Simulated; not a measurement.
# Calculated records

```cif
data_os
_symmetry_space_group_name_H-M 'P6_3/mmc'
_symmetry_Int_Tables_number 194
_cell_length_a 2.7516
_cell_length_b 2.7516
_cell_length_c 4.3531
_cell_angle_alpha 90.000
_cell_angle_beta 90.000
_cell_angle_gamma 120.000
_cell_volume 28.54
loop_
_atom_site_label
_atom_site_type_symbol
_atom_site_symmetry_multiplicity
_atom_site_Wyckoff_symbol
_atom_site_fract_x
_atom_site_fract_y
_atom_site_fract_z
_atom_site_occupancy
Os1 Os 2 c 0.33333 0.66667 0.25000 1
_calc_subject 'Which settings matter for the resistivity of Os (P6_3/mmc)'
_calc_method 'DFT PBE, scalar-relativistic, plane waves, PAW'
_calc_program 'unnamed code'
_calc_settings_of_one_run 'cutoff 420 eV, 15×15×8 k-mesh, Methfessel-Paxton occupations, smearing width 0.2 eV, 18×18×8 scattering mesh, 3×3×2 q-mesh'
_calc_cost '18 runs, 46 min in all on 4 threads of Arm Neoverse V1, shared host (the runs of this entry)'
_calc_notes 'No spin–orbit coupling, which matters for Os. By the run’s own test, which takes the component that moves most, the resistivity at 300 K moves by 8 % between its two finest scattering meshes, so it is not converged. In the run quoted no mode is imaginary at the wavevectors of the 3×3×2 mesh; another run of the session found or stopped at an imaginary mode. Only scattering by harmonic phonons counts; impurities, grain boundaries and thermal expansion are left out.'
_calc_run 'PBE, q 3×3×2, k 15×15×8, scattering 18×18×8 (k mesh 15×15×8)'
_calc_coupling_constant_lambda '0.431'
_calc_log_mean_phonon_energy_omega_log '19.2 meV'
_calc_states_at_the_fermi_level '0.617 states/eV/spin/cell'
_calc_resistivity_at_300_k '9.27, 9.27, 6.03 μΩ cm (xx, yy, zz)'
_calc_drude_plasma_energy '7.77, 7.77, 9.04 eV (xx, yy, zz)'
_calc_resistivity_times_mean_free_path '6.56, 6.56, 4.55 × 10⁻¹⁶ Ω m² (xx, yy, zz)'
_calc_hall_coefficient_at_300_k '13, 13, 9.3 (field along x, y, z) × 10⁻¹¹ m³/C'
_calc_change_between_its_two_finest_scattering_meshes 'λ 1 %, resistivity at 300 K 8 %'
_calc_time_of_that_run '5.4 min'
```

[Logs are printed without paths, hosts, clocks, repeated set-up lines and the standing remarks that a program may print on its own settings, such as how far it seeks lower states.]

[Hosts, paths, dates, database ids (printed as entryN), source tags and the programs' standing remarks are cut or masked in the printed files.]
